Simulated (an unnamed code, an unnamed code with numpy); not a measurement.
Computed results, one entry a study.

```cif
data_ta2o5
_symmetry_space_group_name_H-M 'I4/mmm'
_symmetry_Int_Tables_number 139
_cell_length_a 5.2410
_cell_length_b 5.2410
_cell_length_c 9.5767
_cell_angle_alpha 90.000
_cell_angle_beta 90.000
_cell_angle_gamma 90.000
_cell_volume 263.06
loop_
_atom_site_label
_atom_site_type_symbol
_atom_site_symmetry_multiplicity
_atom_site_Wyckoff_symbol
_atom_site_fract_x
_atom_site_fract_y
_atom_site_fract_z
_atom_site_occupancy
Ta1 Ta 4 e 0.00000 0.00000 0.19675 1
O1 O 2 a 0.00000 0.00000 0.00000 1
O2 O 8 f 0.75000 0.25000 0.25000 1
_calc_subject 'Ta2O5: band edges, effective masses and transport'
_calc_method 'DFT PBEsol, scalar-relativistic, plane waves, PAW; PAW set soft_1'
_calc_program 'unnamed code and the unnamed code with numpy post-processing'
_calc_settings_of_one_run 'cutoff 600 eV, 6×6×6 k-mesh, fixed occupations, PAW set soft 1'
_calc_cost '5 runs, 41 s in all on 8 threads of Arm Neoverse V1, shared host (the runs of this entry)'
_calc_notes 'Semilocal functionals usually give gaps that are too small, and light masses that are too light along with them. Spin–orbit coupling is left out, which can shift and split bands of the heavier elements. A zone-centre mode is imaginary: this structure is unstable and would distort.'
_calc_gap '1.649 eV, direct'
_calc_valence_band_maximum 'Γ'
_calc_conduction_band_minimum 'Γ'
_calc_electron_masses_m '0.269, 0.269, 5.64'
_calc_hole_masses_along_100_from_the_top_branch_down_m '0.995'
_calc_hole_masses_along_001_from_the_top_branch_down_m ''
_calc_seebeck_coefficient_at_300_k_n_type_1e19_cm_minus3_x_y_z '-278, -278, -248 µV/K'
_calc_seebeck_coefficient_at_300_k_p_type_1e19_cm_minus3_x_y_z '440, 440, 393 µV/K'
```

[Launcher and loader lines and one remark on files are left out of these logs.]

[Logs are printed without paths, hosts, clocks, repeated set-up lines and the standing remarks that a program may print on its own settings, such as how far it seeks lower states.]

[Hosts, paths, dates, database ids (printed as entryN), source tags and the programs' standing remarks are cut or masked in the printed files.]
